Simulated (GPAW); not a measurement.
# GaP: optical spectrum from first principles

Aim: the dielectric function of GaP, and the optical constants that follow from it.

Method: DFT, PBE, plane-wave PAW (GPAW data sets), scalar-relativistic, RPA, optical limit, in GPAW 26.7.0.

### Step 1. Starting point

It takes space group F-43m (No. 216, cubic). Conventional cell: a = 5.451 Å, b = 5.451 Å, c = 5.451 Å, α = 90.00°, β = 90.00°, γ = 90.00°. Nearest to Ga lie 4 P at 2.36 Å. Nearest to P lie 4 Ga at 2.36 Å. Farther neighbours are not listed.

As a file:

```cif
data_structure
_symmetry_space_group_name_H-M 'F-43m'
_symmetry_Int_Tables_number 216
_cell_length_a 5.4505
_cell_length_b 5.4505
_cell_length_c 5.4505
_cell_angle_alpha 90.000
_cell_angle_beta 90.000
_cell_angle_gamma 90.000
_cell_volume 161.92
loop_
_atom_site_label
_atom_site_type_symbol
_atom_site_symmetry_multiplicity
_atom_site_Wyckoff_symbol
_atom_site_fract_x
_atom_site_fract_y
_atom_site_fract_z
_atom_site_occupancy
Ga1 Ga 4 a 0.00000 0.00000 0.00000 1
P1 P 4 c 0.25000 0.25000 0.25000 1
```

### Step 2. Ground state

The self-consistent density comes first; it also tells whether there is a gap, which decides the occupations and the need for a Drude term.

This step: DFT, PBE, plane-wave PAW (GPAW data sets), scalar-relativistic, ground state (GPAW 26.7.0).

gs.py reads:

```python
from ase import Atoms
from ase.dft.bandgap import bandgap
from gpaw import GPAW, PW, FermiDirac

atoms = Atoms(['Ga', 'P'],
              cell=[[0.000000000000, 2.725250000000, 2.725250000000],
                    [2.725250000000, 0.000000000000, 2.725250000000],
                    [2.725250000000, 2.725250000000, 0.000000000000]],
              scaled_positions=[[0.000000000000, 0.000000000000, 0.000000000000],
                                [0.750000000000, 0.750000000000, 0.750000000000]],
              pbc=[True, True, True])
atoms.calc = GPAW(mode=PW(550), xc='PBE', kpts={'size': (8, 8, 8), 'gamma': True},
                  occupations=FermiDirac(0.05), maxiter=150, txt='gs.txt')
print('energy (eV)', atoms.get_potential_energy())
print('Fermi level (eV)', atoms.calc.get_fermi_level())
print('valence electrons', atoms.calc.get_number_of_electrons())
print('gap (eV)', bandgap(atoms.calc, output=None)[0])
print('direct gap (eV)', bandgap(atoms.calc, direct=True, output=None)[0])
atoms.calc.write('gs.gpw')
```

Launch:

```console
> OMP_NUM_THREADS=1 python gs.py
```

Numbers of over 12 decimals in the logs are rounded to 6 here.

Log:

```text
__  _  _
 | _ |_)|_||  |
 |__||  | ||/\| - 26.7.0

Versions:
  Python: 3.12.14
  ASE:    3.29.0
  Numpy:  2.5.5
  Scipy:  1.18.1
  Libxc:  7.0.0

Input parameters:
  mode=PW(ecut=550.0),
  kpts=MonkhorstPack(size=(8, 8, 8), gamma=True),
  maxiter=150,
  occupations=Occupations(name='fermi-dirac', width=0.05, fixmagmom=False),
  xc=XC(name='PBE')

Diagonalizing LCAO Hamiltonian
Converting LCAO to pw mode

                    P

       Ga

Atoms  # Å, Bohr magnetons
|   | symbol |        x |        y |        z |    initial magnetic moments |
| 0 |     Ga | 0.000000 | 0.000000 | 0.000000 | ( 0.0000,  0.0000,  0.0000) |
| 1 |      P | 4.087875 | 4.087875 | 4.087875 | ( 0.0000,  0.0000,  0.0000) |

Unit cell  # Å
| periodic |        x |        y |        z |  lengths |    angles |
|      yes | 0.000000 | 2.725250 | 2.725250 | 3.854086 | 60.000000 |
|      yes | 2.725250 | 0.000000 | 2.725250 | 3.854086 | 60.000000 |
|      yes | 2.725250 | 2.725250 | 0.000000 | 3.854086 | 60.000000 |

Number of symmetries: 24
Symmetry operations  # r_c * U_cc + t_c -> r_c
|    | kind |            matrix            |
|  0 |  E   |  1, 0, 0,  0, 1, 0,  0, 0, 1 |
|  1 |  σ   |  1, 0, 0,  0, 0, 1,  0, 1, 0 |
|  2 |  σ   |  1, 0,-1,  0, 1,-1,  0, 0,-1 |
|  3 |  C3  |  1, 0,-1,  0, 0,-1,  0, 1,-1 |
|  4 |  C3  |  1,-1, 0,  0,-1, 1,  0,-1, 0 |
|  5 |  σ   |  1,-1, 0,  0,-1, 0,  0,-1, 1 |
|  6 |  σ   |  0, 1, 0,  1, 0, 0,  0, 0, 1 |
|  7 |  C3  |  0, 1, 0,  0, 0, 1,  1, 0, 0 |
|  8 |  C2  |  0, 1,-1,  1, 0,-1,  0, 0,-1 |
|  9 |  S4  |  0, 1,-1,  0, 0,-1,  1, 0,-1 |
| 10 |  C3  |  0, 0, 1,  1, 0, 0,  0, 1, 0 |
| 11 |  σ   |  0, 0, 1,  0, 1, 0,  1, 0, 0 |
| 12 |  S4  |  0, 0,-1,  1, 0,-1,  0, 1,-1 |
| 13 |  C3  |  0, 0,-1,  0, 1,-1,  1, 0,-1 |
| 14 |  S4  |  0,-1, 1,  1,-1, 0,  0,-1, 0 |
| 15 |  C2  |  0,-1, 1,  0,-1, 0,  1,-1, 0 |
| 16 |  C3  |  0,-1, 0,  1,-1, 0,  0,-1, 1 |
| 17 |  S4  |  0,-1, 0,  0,-1, 1,  1,-1, 0 |
| 18 |  S4  | -1, 1, 0, -1, 0, 1, -1, 0, 0 |
| 19 |  C3  | -1, 1, 0, -1, 0, 0, -1, 0, 1 |
| 20 |  C3  | -1, 0, 1, -1, 1, 0, -1, 0, 0 |
| 21 |  S4  | -1, 0, 1, -1, 0, 0, -1, 1, 0 |
| 22 |  σ   | -1, 0, 0, -1, 1, 0, -1, 0, 1 |
| 23 |  C2  | -1, 0, 0, -1, 0, 1, -1, 1, 0 |

BZ-sampling:
  Number of BZ points: 512
  Number of IBZ points: 29

  Monkhorst-Pack size: [8, 8, 8]
  Monkhorst-Pack shift: [0.0625, 0.0625, 0.0625]

K-points  # in reciprocal-cell coordinates
|     |                                coordinates |     weight |
|   0 | (  0.00000000,   0.00000000,   0.00000000) | 0.00195312 |
|   1 | (  0.12500000,   0.12500000,   0.00000000) | 0.01171875 |
|   2 | (  0.12500000,   0.12500000,   0.12500000) | 0.01562500 |
|   3 | (  0.25000000,   0.12500000,   0.12500000) | 0.02343750 |
|   4 | (  0.25000000,   0.25000000,   0.00000000) | 0.01171875 |
|   5 | (  0.25000000,   0.25000000,   0.12500000) | 0.04687500 |
|   6 | (  0.25000000,   0.25000000,   0.25000000) | 0.01562500 |
|   7 | (  0.37500000,   0.25000000,  -0.37500000) | 0.04687500 |
|   8 | (  0.37500000,   0.25000000,   0.12500000) | 0.04687500 |
|   9 | (  0.37500000,   0.25000000,   0.25000000) | 0.04687500 |
| ... |                                            |            |
|  28 | (  0.50000000,   0.50000000,   0.50000000) | 0.00781250 |

Plane wave coefficients: 1243
Cutoff: 550.0 eV

Spin-components: 1 (collinear spins)
Bands:           8
Projectors:      10
Spin-degeneracy: 2
Datatype:        complex128

Parallelization:
  kpt:    1
  domain: 1
  band:   1

Density:
  Valence electrons: 8.0
  Components: 1
  Grid points: [21 21 21]
  Charge: 0.0  # |e|

Potential:
  Grid points: [21 21 21]

species:
  Ga:
    name:    Gallium
    id:
    Z:       31.0
    valence: 3
    core:    28
    charge:  0.0  # [|e|]
    compensation charges:
      type: gauss
      rc: 0.37  # [Å]
      lmax: 2
    cutoffs:
      filter: 2.06  # [Å]
      core: 4.17  # [Å]
    projectors
    | kind |    occ | energy [eV] | rcut [Å] |
    |   4s |  2.000 |      -8.945 |    1.164 |
    |   4p |  1.000 |      -2.580 |    1.164 |
    |    s |        |      18.266 |    1.164 |
    |    p |        |      24.631 |    1.164 |
    |    d |        |       0.000 |    1.164 |

    Using partial waves for Ga as LCAO basis

  P:
    name:    Phosphorus
    id:
    Z:       15.0
    valence: 5
    core:    10
    charge:  0.0  # [|e|]
    compensation charges:
      type: gauss
      rc: 0.30  # [Å]
      lmax: 2
    cutoffs:
      filter: 1.69  # [Å]
      core: 1.81  # [Å]
    projectors
    | kind |    occ | energy [eV] | rcut [Å] |
    |   3s |  2.000 |     -13.968 |    0.953 |
    |   3p |  3.000 |      -5.506 |    0.953 |
    |    s |        |      13.244 |    0.953 |
    |    p |        |      21.705 |    0.953 |
    |    d |        |       0.000 |    0.953 |

    Using partial waves for P as LCAO basis

Reference energy: -62187.585188  # eV

eigensolver:
  PPCG
  Converge bands: occupied
  niter=2

density mixing:
  MSR1-Mixer
  Pratt-step length: 0.05
  Maximum mixing coefficient: 0.75
  Old densities: 10
  SVD Regularization: 0.005
  Good broyden scale: 1.0
  Trust region scale: 1.0
  Backstep threshold: 4.0
  History deletion threshold: 6.0
  Fourier metric: weight=20.0, sigma=0.015

occupation numbers:
  Fermi-Dirac:
    width: 0.0500  # eV

poisson solver:
  ecut: 4400.0  # eV

xc functional:
  name: PBE with 2 nearest neighbor stencil

convergence criteria:
- Maximum [total energy] change in last 3 cyles: 0.0005 eV / valence electron
- Maximum integral of absolute [dens]ity change: 0.0001 electrons / valence electron
- Maximum integral of absolute [eigenst]ate change: 4e-08 eV^2 / valence electron
maximum number of iterations: 150

SCF iterations
|iter     |      energy | eigst |  dens |
|iter:   1||   -9.217364 | -0.28 |       |
|iter:   2||   -9.184075 | -2.23 | -0.83 |
|iter:   3||   -9.035649 | -1.74 | -0.87 |
|iter:   4||   -9.036683 | -3.18 | -1.51 |
|iter:   5||   -9.036997c| -4.23 | -2.04 |
|iter:   6||   -9.037042c| -5.51 | -2.76 |
|iter:   7||   -9.037042c| -6.92 | -3.81 |
|iter:   8||   -9.037042c| -7.99c| -4.41c|

Converged in 8 steps
SCF loop duration: 5.077 s (0.635 s/step)
Energy contributions relative to reference atoms: (reference = -62187.585188)

Energy contributions:
  Kinetic:          24.594650
  Coulomb:         -21.588262
  Zero:              0.014675
  External:          0.000000
  Xc:              -12.058105
  Entropy:          -0.000000
  Spinorbit:         0.000000
  ----------------------------
  Free energy:      -9.037042
  Extrapolated:     -9.037042

dipole moment: (-10.820140, -10.820140, -10.820140)  # |e|*Ang

Fermi level: 5.757
Eigenvalues  # (at kpt = [0.000, 0.000, 0.000])
| band index |      eig [eV] | occ [0-2] |
|          0 |        -7.509 |     2.000 |
|          1 |         4.954 |     2.000 |
|          2 |         4.954 |     2.000 |
|          3 |         4.954 |     2.000 |
|          4 |         6.849 |     0.000 |
|          5 |         8.885 |     0.000 |
|          6 |         8.885 |     0.000 |
|          7 |         8.885 |     0.000 |

Gap: 1.668 eV
Transition (v -> c):
  (s=0, k=0, n=3, [0.00, 0.00, 0.00]) -> (s=0, k=24, n=4, [0.50, 0.50, 0.00])
Direct/indirect transitions are different
Direct gap: 1.895 eV
Transition at: (s=0, k=0, n=3, [0.00, 0.00, 0.00])

--- standard output ---
energy (eV) -9.037042
Fermi level (eV) 5.756673
valence electrons 8.0
gap (eV) 1.668400
direct gap (eV) 1.894894
```

The job ended after 6.5 s (1 thread of Arm Neoverse V1, shared host; peak memory 0.14 GiB).

This step gave:

- energy: -9.037 eV
- Fermi energy: 5.757 eV
- gap on the k-mesh: 1.668 eV
- direct gap on the mesh: 1.895 eV
- electrons: 8

There is a gap, 1.67 eV on this mesh (points off the mesh can give less), so no carriers' term is needed.

### Step 3. Bands for the response

At the fixed density, many empty bands are solved on the mesh of the response, since the spectrum sums over them.

This step: DFT, PBE, plane-wave PAW (GPAW data sets), scalar-relativistic, bands at fixed density (GPAW 26.7.0).

nscf.py reads:

```python
from ase.dft.bandgap import bandgap
from gpaw import GPAW, FermiDirac

calc = GPAW('gs.gpw').fixed_density(kpts={'size': (11, 11, 11), 'gamma': True}, nbands=34, convergence={'bands': 28},
                                    occupations=FermiDirac(0.001), txt='nscf.txt')
print('gap (eV)', bandgap(calc, output=None)[0])
print('direct gap (eV)', bandgap(calc, direct=True, output=None)[0])
print('top band over the Fermi level (eV)', min(calc.get_eigenvalues(kpt=k)[27] for k in range(len(calc.get_ibz_k_points()))) - calc.get_fermi_level())
calc.write('full.gpw', mode='all')
```

Launch:

```console
> OMP_NUM_THREADS=1 python nscf.py
```

Log:

```text
Diagonalizing LCAO Hamiltonian
Converting LCAO to pw mode
convergence criteria:
- Maximum integral of absolute [eigenst]ate change: 4e-08 eV^2 / valence electron
maximum number of iterations: 150

SCF iterations
|iter     |      energy | eigst |  dens |
|iter:   1||             | +3.62 |       |
|iter:   2||             | +1.87 |       |
|iter:   3||             | -0.22 |       |
|iter:   4||             | -1.71 |       |
|iter:   5||             | -3.45 |       |
|iter:   6||             | -4.84 |       |
|iter:   7||             | -6.47 |       |
|iter:   8||             | -7.17 |       |
|iter:   9||             | -7.89c|       |
SCF steps: 9
  __  _  _
 | _ |_)|_||  |
 |__||  | ||/\| - 26.7.0

Versions:
  Python: 3.12.14
  ASE:    3.29.0
  Numpy:  2.5.5
  Scipy:  1.18.1
  Libxc:  7.0.0

Input parameters:
  mode=PW(ecut=550.0),
  convergence={'bands': 28},
  gpts=array([21, 21, 21]),
  kpts=MonkhorstPack(size=(11, 11, 11), gamma=True),
  maxiter=150,
  nbands=34,
  occupations=Occupations(name='fermi-dirac', width=0.001, fixmagmom=False),
  parallel={},
  xc=XC(name='PBE')

--- standard output ---
gap (eV) 1.626722
direct gap (eV) 1.894894
top band over the Fermi level (eV) 28.933567
```

Wall time 40 s (1 thread); peak memory 0.19 GiB.

Numbers from this step:

```
gap on the k-mesh : 1.627 eV
```

### Step 4. Dielectric function, RPA

Local fields let the induced charge screen the field inside the cell, which as a rule lowers ε, most along directions where the density is uneven.

This step: DFT, PBE, plane-wave PAW (GPAW data sets), scalar-relativistic, RPA, optical limit (GPAW 26.7.0).

df.py reads:

```python
from gpaw.response.df import DielectricFunction

df = DielectricFunction('full.gpw', frequencies={'type': 'nonlinear', 'domega0': 0.03, 'omega2': 8},
                        ecut=50,
                        eta=0.12,
                        nbands=28,
                        txt='df.txt')
for direction in ['x']:
    df.get_dielectric_function(xc='RPA', direction=direction, filename=f'df_{direction}.csv')
```

Launch:

```console
> OMP_NUM_THREADS=1 python df.py
```

Log:

```text
Using integrator: PointIntegrator
NonLinearFrequencyDescriptor(from 0.000 to 46.548 eV, 456 points)
Nonperiodic BCs:  [False False False]
Using integrator: PointIntegrator
NonLinearFrequencyDescriptor(from 0.000 to 46.548 eV, 456 points)
Nonperiodic BCs:  [False False False]

Calculating chi0 body with:
    Ground state adapter containing:
    Number of spins: 1
    Number of kpoints: 1331
    Number of irreducible kpoints: 56
    Number of completely occupied states: 4
    Number of partially occupied states: 4

    Linear response parametrization:
    q_c: [0.0, 0.0, 0.0]
    Number of frequency points: 456
    Planewave cutoff: 50.0
    Number of bands: 28
    Number of planewaves: 27
    Broadening (eta): 0.12

Integrating chi0 body.

Symmetries of q_c:
    Direct symmetries (Uq -> q): 24
    Indirect symmetries (TUq -> q): 24
In total 48 allowed symmetries.

56 groups of equivalent kpoints. 95.792637% reduction.

Integral kind: spectral function

Calculating chi0 optical extensions with:
    Ground state adapter containing:
    Number of spins: 1
    Number of kpoints: 1331
    Number of irreducible kpoints: 56
    Number of completely occupied states: 4
    Number of partially occupied states: 4

    Linear response parametrization:
    Number of frequency points: 456
    Planewave cutoff: 50.0
    Number of bands: 28
    Number of planewaves: 27
    Broadening (eta): 0.12
Integrating chi0 head and wings.

Symmetries of q_c:
    Direct symmetries (Uq -> q): 24
    Indirect symmetries (TUq -> q): 24
In total 48 allowed symmetries.

56 groups of equivalent kpoints. 95.792637% reduction.

Integral kind: spectral function wings
```

Wall time 5.3 s (1 thread); peak memory 0.21 GiB.

This step gave:

- electronic dielectric constant ε∞, mean over x, y and z (by symmetry where fewer were run): 9.728
- main peak of Im epsilon, first axis: 4.473 eV

Some rows of df_x.csv (energy; Re and Im without local fields; Re and Im with them):

```text
0.000000, 10.660123, -0.000000, 9.727717, -0.000000
0.429336, 10.771020, 0.063387, 9.828652, 0.057738
0.878195, 11.150922, 0.145737, 10.175345, 0.133343
1.347938, 11.963855, 0.294179, 10.923064, 0.272770
1.840057, 13.553109, 1.273372, 12.393197, 1.257917
2.356191, 16.712254, 2.030933, 15.265347, 1.924177
2.898142, 13.666878, 12.127712, 12.237655, 11.746639
3.467895, 14.801767, 10.467638, 12.486212, 9.570471
4.067647, 16.096695, 15.435937, 12.945514, 12.397981
4.699832, -6.742036, 13.285808, -6.639502, 12.412314
5.367152, -6.944891, 18.631068, -3.647967, 17.437133
6.072622, -7.425870, 6.541630, -6.605479, 6.451401
6.819608, -4.820273, 5.738110, -3.466365, 5.349842
7.611886, -4.119567, 3.563011, -3.393753, 3.540807
8.453705, -3.181981, 2.511529, -2.608868, 2.428737
9.349861, -2.246800, 2.219131, -1.467302, 2.043715
10.305790, -1.804466, 1.308475, -1.390431, 1.376005
11.327680, -1.328669, 0.730536, -1.146772, 0.830706
12.422601, -1.064531, 0.509614, -0.937311, 0.676113
13.598673, -0.663332, 0.414786, -0.491259, 0.524340
```

The Im ε, E ∥ x has structure finer than the step of the table below, so its rows give means over 0.5 eV, whole bins alone (the curve runs from 0 to 14.0 eV). Peaks (eV: height): 2.86: 12.2, 4.47: 29.3, 5.32: 18.2.

Values under the direct gap are tails of Lorentzian lines. Table of Im ε, E ∥ x by photon energy; means over each step:

| photon energy (eV) | Im ε, E ∥ x |
| --- | --- |
| 0.5 | 0.0690 |
| 1.0 | 0.164 |
| 1.5 | 0.409 |
| 2.0 | 1.18 |
| 2.5 | 3.90 |
| 3.0 | 9.14 |
| 3.5 | 10.3 |
| 4.0 | 13.7 |
| 4.5 | 21.9 |
| 5.0 | 11.6 |
| 5.5 | 13.9 |
| 6.0 | 7.99 |
| 6.5 | 5.36 |
| 7.0 | 4.96 |
| 7.5 | 3.91 |
| 8.0 | 2.73 |
| 8.5 | 2.46 |
| 9.0 | 1.88 |
| 9.5 | 2.08 |
| 10.0 | 1.60 |
| 10.5 | 1.42 |
| 11.0 | 1.22 |
| 11.5 | 0.905 |
| 12.0 | 0.875 |
| 12.5 | 0.658 |
| 13.0 | 0.636 |
| 13.5 | 0.536 |

The Re ε, E ∥ x by photon energy:

| photon energy (eV) | Re ε, E ∥ x |
| --- | --- |
| 0.0 | 9.73 |
| 0.5 | 9.87 |
| 1.0 | 10.3 |
| 1.5 | 11.3 |
| 2.0 | 12.3 |
| 2.5 | 16.4 |
| 3.0 | 10.6 |
| 3.5 | 12.7 |
| 4.0 | 11.5 |
| 4.5 | -0.845 |
| 5.0 | 1.83 |
| 5.5 | -5.93 |
| 6.0 | -7.22 |
| 6.5 | -3.58 |
| 7.0 | -3.48 |
| 7.5 | -3.71 |
| 8.0 | -2.72 |
| 8.5 | -2.52 |
| 9.0 | -1.99 |
| 9.5 | -1.60 |
| 10.0 | -1.78 |
| 10.5 | -1.31 |
| 11.0 | -1.64 |
| 11.5 | -0.989 |
| 12.0 | -0.951 |
| 12.5 | -0.858 |
| 13.0 | -0.681 |
| 13.5 | -0.521 |

The Im ε, E ∥ x has structure finer than the step of the table below, so its rows give means over 0.25 eV, whole bins alone (the curve runs from 0 to 14.0 eV). Peaks (eV: height): without local fields 2.859: 12.7, 4.425: 33.6, 5.270: 21.2; with local fields 2.859: 12.2, 4.470: 29.3, 5.318: 18.2.

Values under the direct gap are tails of Lorentzian lines. Table of Im ε, E ∥ x by photon energy; means over each step:

| photon energy (eV) | without local fields | with local fields |
| --- | --- | --- |
| 0.25 | 0.0362 | 0.0330 |
| 0.50 | 0.0750 | 0.0683 |
| 0.75 | 0.120 | 0.109 |
| 1.00 | 0.176 | 0.161 |
| 1.25 | 0.254 | 0.235 |
| 1.50 | 0.396 | 0.372 |
| 1.75 | 0.890 | 0.868 |
| 2.00 | 1.25 | 1.22 |
| 2.25 | 1.49 | 1.41 |
| 2.50 | 4.09 | 3.92 |
| 2.75 | 8.75 | 8.29 |
| 3.00 | 9.32 | 8.99 |
| 3.25 | 9.47 | 8.83 |
| 3.50 | 10.9 | 9.93 |
| 3.75 | 14.2 | 12.5 |
| 4.00 | 15.3 | 12.6 |
| 4.25 | 25.1 | 19.5 |
| 4.50 | 28.8 | 25.7 |
| 4.75 | 13.0 | 11.7 |
| 5.00 | 13.9 | 10.9 |
| 5.25 | 19.5 | 16.2 |
| 5.50 | 14.6 | 14.0 |
| 5.75 | 11.5 | 10.2 |
| 6.00 | 8.16 | 8.08 |
| 6.25 | 6.10 | 5.45 |
| 6.50 | 6.32 | 5.39 |
| 6.75 | 5.89 | 5.35 |
| 7.00 | 5.04 | 4.80 |
| 7.25 | 4.85 | 4.87 |
| 7.50 | 3.63 | 3.72 |
| 7.75 | 3.08 | 3.14 |
| 8.00 | 2.82 | 2.62 |
| 8.25 | 3.02 | 2.81 |
| 8.50 | 2.50 | 2.40 |
| 8.75 | 2.21 | 2.18 |
| 9.00 | 1.82 | 1.77 |
| 9.25 | 2.14 | 1.92 |
| 9.50 | 2.09 | 2.15 |
| 9.75 | 1.66 | 1.93 |
| 10.00 | 1.37 | 1.58 |
| 10.25 | 1.28 | 1.38 |
| 10.50 | 1.32 | 1.43 |
| 10.75 | 1.26 | 1.51 |
| 11.00 | 0.856 | 1.22 |
| 11.25 | 0.719 | 0.868 |
| 11.50 | 0.818 | 0.913 |
| 11.75 | 0.792 | 0.936 |
| 12.00 | 0.711 | 0.883 |
| 12.25 | 0.618 | 0.797 |
| 12.50 | 0.505 | 0.623 |
| 12.75 | 0.558 | 0.648 |
| 13.00 | 0.506 | 0.644 |
| 13.25 | 0.462 | 0.562 |
| 13.50 | 0.425 | 0.534 |
| 13.75 | 0.387 | 0.512 |

Refractive index n and extinction k against photon energy:

| photon energy (eV) | n | k |
| --- | --- | --- |
| 0.0 | 3.12 | 0 |
| 0.5 | 3.14 | 0.0108 |
| 1.0 | 3.21 | 0.0249 |
| 1.5 | 3.36 | 0.0540 |
| 2.0 | 3.51 | 0.170 |
| 2.5 | 4.09 | 0.505 |
| 3.0 | 3.48 | 1.23 |
| 3.5 | 3.79 | 1.28 |
| 4.0 | 3.76 | 1.62 |
| 4.5 | 3.73 | 3.84 |
| 5.0 | 2.55 | 2.16 |
| 5.5 | 2.13 | 3.24 |
| 6.0 | 1.33 | 3.00 |
| 6.5 | 1.21 | 2.25 |
| 7.0 | 1.09 | 2.16 |
| 7.5 | 0.839 | 2.10 |
| 8.0 | 0.723 | 1.80 |
| 8.5 | 0.682 | 1.73 |
| 9.0 | 0.562 | 1.52 |
| 9.5 | 0.744 | 1.47 |
| 10.0 | 0.544 | 1.44 |
| 10.5 | 0.562 | 1.28 |
| 11.0 | 0.439 | 1.35 |
| 11.5 | 0.425 | 1.08 |
| 12.0 | 0.421 | 1.06 |
| 12.5 | 0.302 | 0.974 |
| 13.0 | 0.356 | 0.898 |
| 13.5 | 0.334 | 0.796 |

Values under the direct gap are tails of Lorentzian lines. Loss function −Im 1/ε at q → 0, E ∥ x against energy loss; read off at these points:

| energy loss (eV) | loss function −Im 1/ε at q → 0, E ∥ x |
| --- | --- |
| 0.00 | 0 |
| 0.50 | 7.0e-4 |
| 1.00 | 0.00150 |
| 1.50 | 0.00284 |
| 2.00 | 0.00783 |
| 2.50 | 0.0143 |
| 3.00 | 0.0460 |
| 3.50 | 0.0379 |
| 4.00 | 0.0434 |
| 4.50 | 0.0347 |
| 5.00 | 0.0885 |
| 5.50 | 0.0612 |
| 6.00 | 0.0688 |
| 6.50 | 0.128 |
| 7.00 | 0.137 |
| 7.50 | 0.135 |
| 8.00 | 0.184 |
| 8.50 | 0.198 |
| 9.00 | 0.249 |
| 9.50 | 0.298 |
| 10.00 | 0.278 |
| 10.50 | 0.380 |
| 10.74 | 0.395 |
| 11.00 | 0.289 |
| 11.50 | 0.504 |
| 12.00 | 0.525 |
| 12.50 | 0.544 |
| 13.00 | 0.733 |
| 13.50 | 0.959 |

At chosen wavelengths:

| wavelength (nm) | n | k | R (%) | 1/α |
| --- | --- | --- | --- | --- |
| 1550 | 3.18 | 0.019 | 27.2 | 6.6 µm |
| 800 | 3.39 | 0.060 | 29.6 | 1.1 µm |
| 532 | 3.88 | 0.224 | 34.9 | 189 nm |
| 405 | 3.53 | 1.034 | 34.6 | 31 nm |
| 365 | 3.75 | 1.287 | 38.0 | 23 nm |
| 248 | 2.55 | 2.157 | 40.9 | 9.1 nm |
| 193 | 1.19 | 2.259 | 51.9 | 6.8 nm |

Below the direct gap, k and the depth come from the tails of the Lorentzian lines, not from transitions.

Rows near the edge hang on the gap, which this functional as a rule makes too small, and phonon-assisted absorption is left out.

### Step 5. Summary of results

| Property | Result |
| --- | --- |
| electronic dielectric constant ε∞, mean over x, y and z (by symmetry where fewer were run) (RPA) | 9.73 |
| main peak of Im epsilon, first axis | 4.47 eV |

What this shows: At this level (PBE, RPA) GaP has ε∞ = 9.73 and n = 3.18 at 1550 nm, and Im ε peaks at 4.5 eV. On the mesh the gap is 1.63 eV and the least direct gap 1.89 eV, so on this mesh the band edges lie at different points. Local fields change the static value along x from 10.66 to 9.73 (-9 %). Distinct maxima of Im ε, read by a parabola through the highest points, lie at 2.87 eV (12), 4.47 eV (29) and 5.31 eV (18). Excitons and phonon-assisted transitions are missing; PBE gaps are as a rule too small, which pulls the onset down and ε∞ up. The sum runs over mesh points, so small or evenly spaced maxima can still be ripples of the mesh.

[Machine, clock and banner lines and Python warnings are left out of the logs.]

[Logs are printed without paths, hosts, clocks, repeated set-up lines and the standing remarks that a program may print on its own settings, such as how far it seeks lower states.]

[Hosts, paths, dates, database ids (printed as entryN), source tags and the programs' standing remarks are cut or masked in the printed files.]
